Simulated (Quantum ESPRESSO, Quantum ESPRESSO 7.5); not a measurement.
**Si (diamond type): gap and tunnelling decay against the lattice constant**

Wanted: energy, gap and decay constants of Si (diamond type) over a range of lattice constants.

Method: plane-wave DFT, PBE, GBRV ultrasoft pseudopotentials, in Quantum ESPRESSO 7.5.

The experiments to compare with:

“Enhanced near-infrared absorber: two-step fabricated structured black silicon and its device application” (2018, pmc:6179974) reports for Si, diamond cubic, by absorptance spectroscopy with Tauc analysis (unstructured n-type silicon wafer, reference for black silicon, 300 K): band gap (indirect optical gap from Tauc plot of Kubelka-Munk function) 1.12 eV [Extrapolated Tauc tangent of Kubelka-Munk function at room temperature; phonon-assisted …].

**1. Starting point**

It takes space group Fd-3m (No. 227, cubic). Conventional cell: a = 5.142 Å, b = 5.142 Å, c = 5.142 Å, α = 90.00°, β = 90.00°, γ = 90.00°. Nearest to Si lie 4 Si at 2.23 Å.

**2. Ground state, a = 5.142 Å**

pwcond needs a cell whose third axis lies along the current and stands perpendicular to the other two.

Contents of a0.scf.in:

```
&control
  prefix = 'a0.scf'
  outdir = './out'
  pseudo_dir = './pseudo'
  calculation = 'scf'
  tprnfor = .true.
/
&system
  ibrav = 0
  nat = 4
  ntyp = 1
  ecutwfc = 40
  ecutrho = 200
  occupations = 'fixed'
  nbnd = 12
/
&electrons
  conv_thr = 1e-09
  mixing_beta = 0.6
  electron_maxstep = 120
/
ATOMIC_SPECIES
  Si  28.0850  si_pbe_v1.uspp.F.UPF
CELL_PARAMETERS angstrom
  3.63594306886123 0.00000000000000 0.00000000000000
  0.00000000000000 3.63594306886123 0.00000000000000
  0.00000000000000 0.00000000000000 5.14200000000000
ATOMIC_POSITIONS crystal
  Si  0.000000000000 0.000000000000 0.000000000000
  Si  0.500000000000 0.000000000000 0.250000000000
  Si  0.500000000000 0.500000000000 0.500000000000
  Si  0.000000000000 0.500000000000 0.750000000000
K_POINTS automatic
  6 6 6 0 0 0
```

Started as:

```console
> OMP_NUM_THREADS=1 mpirun -n 4 pw.x -nk 4 -in a0.scf.in > a0.scf.out
```

Output:

```text
Program PWSCF v.7.5 starts
[citation notice left out]

     Parallel version (MPI & OpenMP), running on       4 processor cores
     Number of MPI processes:                 4
     Threads/MPI process:                     1

     MPI processes distributed on     1 nodes
[...]
Current dimensions of program PWSCF are:
     Max number of different atomic species (ntypx) = 10
     Max number of k-points (npk) =  40000
     Max angular momentum in pseudopotentials (lmaxx) =  4
     Found identity + ( -0.5000 -0.5000 -0.5000) symmetry
     This is a supercell, fractional translations are disabled
     Message from routine setup:
     using ibrav=0 with symmetry is DISCOURAGED, use correct ibrav instead

     K-points division:     npool     =       4
     Subspace diagonalization in iterative solution of the eigenvalue problem:
     a serial algorithm will be used

     G-vector sticks info
     --------------------
     sticks:   dense  smooth     PW     G-vecs:    dense   smooth      PW
     Sum         749     593    185                21919    15679    2725

     Using Slab Decomposition

     bravais-lattice index     =            0
     lattice parameter (alat)  =       6.8709  a.u.
     unit-cell volume          =     458.7360 (a.u.)^3
     number of atoms/cell      =            4
     number of atomic types    =            1
     number of electrons       =        16.00
     number of Kohn-Sham states=           12
     kinetic-energy cutoff     =      40.0000  Ry
     charge density cutoff     =     200.0000  Ry
     scf convergence threshold =      1.0E-09
     mixing beta               =       0.6000
     number of iterations used =            8  plain     mixing
     Exchange-correlation= SLA  PW   PBE  PBE
                           (   1   4   3   4   0   0   0)

     celldm(1)=   6.870937  celldm(2)=   0.000000  celldm(3)=   0.000000
     celldm(4)=   0.000000  celldm(5)=   0.000000  celldm(6)=   0.000000

     crystal axes: (cart. coord. in units of alat)
               a(1) = (   1.000000   0.000000   0.000000 )
               a(2) = (   0.000000   1.000000   0.000000 )
               a(3) = (   0.000000   0.000000   1.414214 )

     reciprocal axes: (cart. coord. in units 2 pi/alat)
               b(1) = (  1.000000  0.000000  0.000000 )
               b(2) = (  0.000000  1.000000  0.000000 )
               b(3) = (  0.000000  0.000000  0.707107 )

     PseudoPot. # 1 for Si read from file:
     ./pseudo/si_pbe_v1.uspp.F.UPF
     Pseudo is Ultrasoft + core correction, Zval =  4.0
     Generated by new atomic code, or converted to UPF format
     Using radial grid of  899 points,  6 beta functions with:
                l(1) =   0
                l(2) =   0
                l(3) =   1
                l(4) =   1
                l(5) =   2
                l(6) =   2
     Q(r) pseudized with  8 coefficients,  rinner =    0.900   0.900   0.900
                                                       0.900   0.900

     atomic species   valence    mass     pseudopotential
     Si                4.00    28.08500     Si( 1.00)

      8 Sym. Ops. (no inversion) found

   Cartesian axes

     site n.     atom                  positions (alat units)
         1        Si     tau(   1) = (   0.0000000   0.0000000   0.0000000  )
         2        Si     tau(   2) = (   0.5000000   0.0000000   0.3535534  )
         3        Si     tau(   3) = (   0.5000000   0.5000000   0.7071068  )
         4        Si     tau(   4) = (   0.0000000   0.5000000   1.0606602  )

     number of k points=    40
                       cart. coord. in units 2pi/alat
        k(    1) = (   0.0000000   0.0000000   0.0000000), wk =   0.0092593
        k(    2) = (   0.0000000   0.0000000   0.1178511), wk =   0.0185185
        k(    3) = (   0.0000000   0.0000000   0.2357023), wk =   0.0185185
        k(    4) = (   0.0000000   0.0000000  -0.3535534), wk =   0.0092593
        k(    5) = (   0.0000000   0.1666667   0.0000000), wk =   0.0370370
        k(    6) = (   0.0000000   0.1666667   0.1178511), wk =   0.0740741
        k(    7) = (   0.0000000   0.1666667   0.2357023), wk =   0.0740741
        k(    8) = (   0.0000000   0.1666667  -0.3535534), wk =   0.0370370
        k(    9) = (   0.0000000   0.3333333   0.0000000), wk =   0.0370370
        k(   10) = (   0.0000000   0.3333333   0.1178511), wk =   0.0740741
[...]
k(   40) = (  -0.5000000  -0.5000000  -0.3535534), wk =   0.0092593

     Dense  grid:    21919 G-vectors     FFT dimensions: (  32,  32,  45)

     Smooth grid:    15679 G-vectors     FFT dimensions: (  27,  27,  40)

     Estimated max dynamical RAM per process >      36.04 MB

     Estimated total dynamical RAM >     128.09 MB

     Initial potential from superposition of free atoms

     starting charge      15.9973, renormalised to      16.0000
     Starting wfcs are   16 randomized atomic wfcs

     total cpu time spent up to now is        0.9 secs

     per-process dynamical memory:    22.3 Mb

     Self-consistent Calculation

     iteration #  1     ecut=    40.00 Ry     beta= 0.60
     Davidson diagonalization with overlap
     ethr =  1.00E-02,  avg # of iterations =  3.7

     Threshold (ethr) on eigenvalues was too large:
     Diagonalizing with lowered threshold

     Davidson diagonalization with overlap
     ethr =  8.60E-04,  avg # of iterations =  1.2

     total cpu time spent up to now is        1.5 secs

     total energy              =     -38.31521608 Ry
     estimated scf accuracy    <       0.14484344 Ry

     iteration #  2     ecut=    40.00 Ry     beta= 0.60
[...]
total energy              =     -38.31956216 Ry
     estimated scf accuracy    <       0.01128245 Ry

     iteration #  3     ecut=    40.00 Ry     beta= 0.60
[...]
total energy              =     -38.32057680 Ry
     estimated scf accuracy    <       0.00021849 Ry

     iteration #  4     ecut=    40.00 Ry     beta= 0.60
[...]
total energy              =     -38.32074445 Ry
     estimated scf accuracy    <       0.00000593 Ry

     iteration #  5     ecut=    40.00 Ry     beta= 0.60
[...]
total energy              =     -38.32074909 Ry
     estimated scf accuracy    <       0.00000019 Ry

     iteration #  6     ecut=    40.00 Ry     beta= 0.60
[...]
total energy              =     -38.32074914 Ry
     estimated scf accuracy    <       0.00000004 Ry

     iteration #  7     ecut=    40.00 Ry     beta= 0.60
[...]
End of self-consistent calculation

          k = 0.0000 0.0000 0.0000 (  1923 PWs)   bands (ev):

    -5.1336  -0.3631  -0.3631   4.7293   4.7293   8.0388   8.0391   8.0391
     8.3789   8.3789  10.6534  10.6535

          k = 0.0000 0.0000 0.1179 (  1943 PWs)   bands (ev):

    -4.9943  -1.7594   1.1972   4.8532   4.8532   7.4365   7.5136   7.5136
     8.2786   8.8443  10.3375  11.3482

          k = 0.0000 0.0000 0.2357 (  1968 PWs)   bands (ev):

    -4.5781  -2.9455   2.8543   5.2215   5.2215   6.1070   6.6207   6.6207
     8.4992   9.6618   9.7172  12.7374

          k = 0.0000 0.0000-0.3536 (  1964 PWs)   bands (ev):

    -3.8914  -3.8914   4.5233   4.5233   5.8216   5.8216   5.8216   5.8216
     8.9886   8.9886  11.0190  11.0190

          k = 0.0000 0.1667 0.0000 (  1944 PWs)   bands (ev):

    -4.8558  -0.4698  -0.0730   3.4665   4.9529   6.4096   6.9905   7.9216
     8.6403  10.5055  10.9327  11.1724

          k = 0.0000 0.1667 0.1179 (  1955 PWs)   bands (ev):

    -4.7185  -1.5835   1.0775   3.7355   5.0727   5.4775   7.5142   7.5144
     8.7998  10.6810  10.8385  11.3970

[...]
highest occupied, lowest unoccupied level (ev):     8.0391    8.2786

!    total energy              =     -38.32074914 Ry
     estimated scf accuracy    <          7.8E-10 Ry

     The total energy is the sum of the following terms:
     one-electron contribution =      12.86066814 Ry
     hartree contribution      =       1.95645338 Ry
     xc contribution           =     -17.65818786 Ry
     ewald contribution        =     -35.47968281 Ry

     convergence has been achieved in   7 iterations

     Forces acting on atoms (cartesian axes, Ry/au):

     atom    1 type  1   force =     0.00000000    0.00000000    0.00000000
     atom    2 type  1   force =     0.00000000    0.00000000   -0.00000341
     atom    3 type  1   force =     0.00000000    0.00000000    0.00000000
     atom    4 type  1   force =     0.00000000    0.00000000    0.00000341

     Total force =     0.000005     Total SCF correction =     0.000001
     SCF correction compared to forces is large: reduce conv_thr to get better values

[...]
=------------------------------------------------------------------------------=
   JOB DONE.
=------------------------------------------------------------------------------=
```

Run time: 4.2 s. Hardware: 4 MPI ranks of Intel Xeon Platinum 8488C (Sapphire Rapids), shared host; peak memory 0.32 GiB; 16 s of CPU time.

This step gave:

| Property | Result |
| --- | --- |
| free energy | -521.3804 eV |
| valence top, on the run's zero | 8.039 eV |
| conduction bottom, on the run's zero | 8.279 eV |
| gap by band count | 0.2395 eV |

(Continued in part 2 of 4.)

[Logs are printed without paths, hosts, clocks, repeated set-up lines and the standing remarks that a program may print on its own settings, such as how far it seeks lower states.]

[Hosts, paths, dates, database ids (printed as entryN), source tags and the programs' standing remarks are cut or masked in the printed files.]

[Maps of the electrostatic potential energy from the unnamed code leave out the sawtooth potential of an applied field or a dipole correction, so their vacuum need not be flat; planar profiles and work functions include it.]
